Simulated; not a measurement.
# O_i (8-fold void) (−1) in a 80-atom cell of Al2O3 (R-3c), part 2 of 2

One charge state (−1) of a self-interstitial in Al2O3 (R-3c), run in a cell of 80 host atoms with 1 O put in.

Plane-wave PAW DFT, PBEsol; relaxation and single points of a defect supercell at fixed charge in a uniform background.

So far: The starting structure; Geometry, PBEsol.

## 3. Single point

Level of this step: plane-wave PAW DFT, PBEsol; single point of a charged defect supercell on the structure relaxed with PBEsol.

The relaxed structure is kept and the sampling changed to a 2×2×2 shifted mesh. This run also reports how far each state near the gap is spread, and the spin density at the nuclei.

The sampling is now a 2×2×2 shifted mesh.

Input file qm1_M1.point/input.yaml:

```yaml
crystal:
  checkpoint: "../qm1_M1.relax.run"
  host: checkpoint
total_charge: -1
basis:
  ecutwfc: 420
  xc_grid: 2
hamiltonian:
  xc: pbesol
kpoints:
  mp_grid: { grid: [2, 2, 2], shift: [0.5, 0.5, 0.5] }
magnetization:
  spin_polarized: true
  initial_magnetization: 1
  spin_locking: { lock_magnetization: hard }
scf:
  occupations: { method: fermi_dirac, width: 0.01 }
  max_iter: 80
output:
  forces: true
  eigenvalues: true
  charged_corrections:
    epsilon: [3.3, 3.3, 3.26]
    static_epsilon: [9.72, 9.72, 11.81]
    defect_position: [0.494839, 0.495925, 0.009237]
  eigenstates: { localisation: true }
  populations: true
  efg: {}
checkpoint:
  read: "../qm1_M1.relax.run"
  write: "../qm1_M1.point.run"
  compress: false
  write_wavefunctions: false
  write_every: 100000
```

The run is started by

```bash
$ dft run input.yaml --threads 8 --pin off --max-ram 22609MiB --backend cpu --events-out ev --progress --plain --runs-dir out
```

Numbers of over 12 decimals in the logs are rounded to 6 here.

Log:

```text
[...]
crystal.checkpoint: the structure is that of <dir>, a `relax` run, at its step 10: its result, under pbesol at a charge of -1 e; 81 atoms read, 0 with a starting moment; crystal.structure_sha256 for this input is
[...]
Crystal: 81 atoms, lattice volume = 684.980 Å³
Basis set: ecut = 420 eV, 13367 PW (Γ), exchange–correlation on 144×144×144 points (8 copies of the dense FFT grid, shifted against one another)
Bands: 277, of which v1, the nominal top of the filled ones, is band 196 counted from 1 (195 counted from 0)
Symmetry: 1 space group operations
[...]
k-points: 4 of 8 (time reversal used)
[...]
Starting moments: Σ|m| = 1 μB on 81 of 81 sites; this step starts from the density that it was given
[...]
iter 1 solved again at ethr=2.11e-7 eV; its pass at ethr=3.10e-3 eV (dr2=8.26e-4 eV) is discarded
[...]
SCF iter   6: F=-44373.962288 eV  HF=-44373.962288 eV  |F-HF|=1.98e-9  |Δ(HF+E_count)|=   2.24e-8  Δρ=9.85e-7 (↑8.40e-7 ↓9.85e-7)  dr2=1.56e-8  dr2_m=7.66e-10  M=1.000 μB ∫|m|=1.092 μB  ethr=2.56e-11  ⟨swp⟩=6.4  Hψ=9444  notcnv=0
SCF 1 converged in 6 iterations: F = -44373.962288 eV  dr2 = 1.56e-8
[...]
SCF converged after 6 iterations
Stability checked in part: among states of this total moment the steps that led to this state did not find it unstable. No probe was made; neither looks for a lower state of another moment (fixed_total_moment; see scf.lower_state_search)
Magnetization: 1.0000 μB (196.0000 up, 195.0000 down)
Absolute magnetization: 1.0932 μB (∫|ρ↑−ρ↓|, with the PAW one-centre terms)
[...]
Per-site moments (μB) at R_I (Å): [(-7.652526326121338e-5, 0.768087), (0.000287694, 0.762589), (-3.28196732209985e-5, 0.765042), [... 78 left out ...]
Free energy (F): -44373.962288 eV
[...]
Internal energy: -44373.962288 eV  (E = F + TS)
E sigma→0 (E₀):  -44373.962288 eV
Fermi energy:    10.156827 (↑ 11.791498, ↓ 10.156827) eV
[...]
--- Forces (eV/Å), atoms counted from 1 ---
  atom   1  Al     0.00642135    -0.00602716     0.01060093
  atom   2  Al     0.00110394     0.00317789    -0.00261187
  [... 7 atoms left out ...]
  atom  10  O     -0.00479841     0.01054412    -0.00081686
  [... 1 atom left out ...]
  atom  12  Al     0.00647895    -0.00628399     0.00589844
  [... 15 atoms left out ...]
  atom  28  O      0.02404012     0.00573998     0.00655953
  [... 7 atoms left out ...]
  atom  36  O     -0.00331126    -0.00155157    -0.00395905
  [... 10 atoms left out ...]
  atom  47  O     -0.00808487    -0.00620444    -0.00317638
  [... 11 atoms left out ...]
  atom  59  O     -0.02937418    -0.01062343    -0.00827350
  [... 3 atoms left out ...]
  atom  63  Al    -0.01356355    -0.00153036    -0.00186398
  [... 11 atoms left out ...]
  atom  75  O      0.01532654     0.00043451     0.00885431
  [... 5 atoms left out ...]
  atom  81  O      0.00032023     0.02035789    -0.01080634
  max |Σ_I F_I| component: 8.88e-7 eV/Å
--- PAW observables at the nuclei: V_zz in 10²¹ V/m², potentials from the cell's mean, atoms counted from 1 ---
  atom   1  Al V_zz =    -0.832920   η = 0.9527   by run symmetry: allowed
            electrostatic potential = -1231.381474 V   contact ρ = 10036.992114 e/Å³   contact ρ_s (e/Å³): all electrons -0.001054, valence -0.001073
  [... 16 lines on atoms farther from the defect left out ...]
  atom  10  O  V_zz =    -5.477198   η = 0.5061   by run symmetry: allowed
[...]
atom  12  Al V_zz =    -2.066321   η = 0.3069   by run symmetry: allowed
[...]
atom  28  O  V_zz =    +2.402146   η = 0.7956   by run symmetry: allowed
[...]
atom  36  O  V_zz =    -5.672877   η = 0.4352   by run symmetry: allowed
[...]
atom  47  O  V_zz =    -5.812403   η = 0.4568   by run symmetry: allowed
[...]
atom  59  O  V_zz =    +2.350048   η = 0.7263   by run symmetry: allowed
[...]
atom  63  Al V_zz =    -2.076687   η = 0.2977   by run symmetry: allowed
[...]
atom  75  O  V_zz =    -5.424397   η = 0.5113   by run symmetry: allowed
[...]
atom  81  O  V_zz =   +18.462852   η = 0.5423   by run symmetry: allowed
[...]
F Makov-Payne    = n/a  (the rows are of the electrons' constant alone; dft place-levels tells what screens the charge)
[...]
--- Band table (eV; the first three rows and the last of 8) ---
[...]
[... further k-points left out ...]
--- Löwdin populations: 81 sites ---
  site symbol       q [e]    m [muB]
     0     Al      1.7393    -0.0013
     1     Al      1.7440     0.0002
  [... 7 atoms left out ...]
     9      O      6.7799     0.0189
  [... 1 atom left out ...]
    11     Al      1.7460    -0.0119
  [... 15 atoms left out ...]
    27      O      6.7314     0.1342
  [... 7 atoms left out ...]
    35      O      6.7820     0.0120
  [... 10 atoms left out ...]
    46      O      6.7823     0.0145
  [... 11 atoms left out ...]
    58      O      6.7308     0.1356
  [... 3 atoms left out ...]
    62     Al      1.7460    -0.0119
  [... 11 atoms left out ...]
    74      O      6.7798     0.0157
  [... 5 atoms left out ...]
    80      O      6.5694     0.6825
  spilling = 0.008194 (of n_electrons = 391.000000)
```

Wall time 79 s (8 threads of Arm Neoverse V2, shared host); peak memory 6.6 GiB.

Under PBEsol at a 2×2×2 shifted mesh the largest force component on this structure is 0.03 eV/Å.

States next to the filling edge at the first k-point, on the run's own zero (eigenstates.tsv). The participation number counts the atoms that a state is spread over, of 81; bands count from 0.

```csv
spin,band,energy (eV),occupation,participation,largest share on,share
down,189,7.482,1.00,38.8,O10,0.05
down,190,7.494,1.00,40.8,O47,0.06
down,191,7.631,1.00,47.5,O10,0.04
down,192,7.654,1.00,43.0,O47,0.06
down,193,8.727,1.00,7.0,O81,0.31
down,194,9.879,1.00,2.9,O81,0.56
down,195,10.466,0.00,2.7,O81,0.58
down,196,14.054,0.00,79.5,O25,0.01
down,197,15.543,0.00,78.4,O25,0.02
down,198,16.549,0.00,69.3,Al4,0.02
down,199,16.640,0.00,61.8,O6,0.03
up,190,7.489,1.00,39.6,O47,0.06
up,191,7.610,1.00,48.1,O10,0.04
up,192,7.643,1.00,43.1,O47,0.06
up,193,8.474,1.00,8.1,O81,0.28
up,194,9.032,1.00,3.8,O81,0.46
up,195,9.534,1.00,3.2,O81,0.53
up,196,14.047,0.00,79.5,O25,0.01
up,197,15.536,0.00,78.4,O25,0.02
up,198,16.547,0.00,69.4,Al4,0.02
up,199,16.638,0.00,61.9,O6,0.03
up,200,16.731,0.00,71.7,Al1,0.03
```

Under PBEsol at the first k-point of a 2×2×2 shifted mesh, the highest filled state is spin down, spread over 3 of 81 atoms, and the lowest empty one, 0.59 eV above it, is spin down, spread over 3 of 81 atoms.

Löwdin populations of the atoms near the centre, and their excess over far atoms of the same element, which can also hold differences between inequivalent host sites (the log counts sites from 0):

```csv
atom,distance from the centre (Å),electrons,excess
O81,0.04,6.569,-0.214
Al12,1.79,1.746,0.004
Al63,1.79,1.746,0.004
O28,2.14,6.731,-0.052
O59,2.15,6.731,-0.053
O10,2.20,6.780,-0.003
O47,2.21,6.782,-0.001
O36,2.28,6.782,-0.001
```

The largest moments in the atoms' spheres: O81 0.56, O59 0.12, O28 0.12, O10 0.02, O75 0.01, O47 0.01 μB.

Isotropic hyperfine couplings from the contact spin densities (Fermi contact term with core polarisation, no dipolar part), the largest:

```csv
atom,isotope,distance from the centre (Å),contact spin density (e/Å³),A (MHz)
O28,17O,2.14,0.446,-40.1
O59,17O,2.15,0.442,-39.7
O81,17O,0.04,0.244,-21.9
Al12,27Al,1.79,-0.125,-21.6
Al63,27Al,1.79,-0.125,-21.6
Al32,27Al,3.70,0.0364,6.3
Al43,27Al,3.65,0.0300,5.2
Al51,27Al,2.84,-0.0189,-3.3
Al24,27Al,2.76,-0.0177,-3.1
O55,17O,4.67,0.0261,-2.3
```

From the caveats of place-levels on the PBEsol run of this state at a 2×2×2 shifted mesh, each cut to its opening words:

- charge −1 (1 μB): it parts from the run at its places by a charge that spreads by about 1.4 Å along one vector (1.4 Å or more is wide), by the spins about the atoms, where the [...]
- charge −1 (1 μB): its displacements don't fall off away from the defect: farther atoms stand 0.021 Å off the host's places

## 4. What came out

| Item | Value |
| --- | --- |
| charge | −1 |
| total moment | 1.00 μB, locked in the input |
| energy gained in the first finished relaxation of this state as set up | 5.74 eV, from the start as set up |
| largest displacement from the places given at the start | 0.29 Å |
| neighbours of O81 | Al 1.79, Al 1.79, O 2.14, O 2.14, O 2.23, O 2.23, O 2.25, O 2.26 Å |
| highest filled state at the first k-point | spin down, spread over 3 of 81 atoms |
| lowest empty state at the first k-point | 0.59 eV above it, spin down, spread over 3 of 81 atoms |
| largest moment in an atom's sphere | 0.56 μB on O81 |
| largest contact hyperfine coupling | -40 MHz (17O, O28) |

In words: At charge −1 the cell relaxes by 5.74 eV from its start (a figure that depends in part on that start) in its first finished relaxation; after the last one (PBEsol) atoms stand up to 0.29 Å from the places given at the start; at the first k-point the highest filled state is spread over 3 of 81 atoms and the lowest empty one lies 0.59 eV above it. place-levels (PBEsol) holds charge −1 at 1 μB, and puts (0/−1) at 4.07 eV (no change of the lowest state) and (−1/−2) at 2.10 eV (no change of the lowest state) above the valence top, with a gap of 6.03 eV. The energy fell by 5.744 eV from the randomly displaced start; against the sites as typed, O47 ends farthest off, by 0.29 Å, once the mean shift is taken out. Against a neutral run at the same places, place-levels reads the difference in charge as wide (1.38 Å where it is widest against the cell, wide from 1.36 Å); the carrier so read can be that of either run. What this leaves open: PBEsol makes the gap too small and tends to spread out bound carriers.

[Logs are printed without paths, hosts, clocks, repeated set-up lines and the standing remarks that a program may print on its own settings, such as how far it seeks lower states.]

[Hosts, paths, dates, database ids (printed as entryN), source tags and the programs' standing remarks are cut or masked in the printed files.]

[A defect's name tells the site on which it was built; relaxed atoms can leave that site.]

[For some hosts the program warned that the k-mesh of the response run may be too coarse for force constants and the static dielectric constant; such warnings are not shown here.]
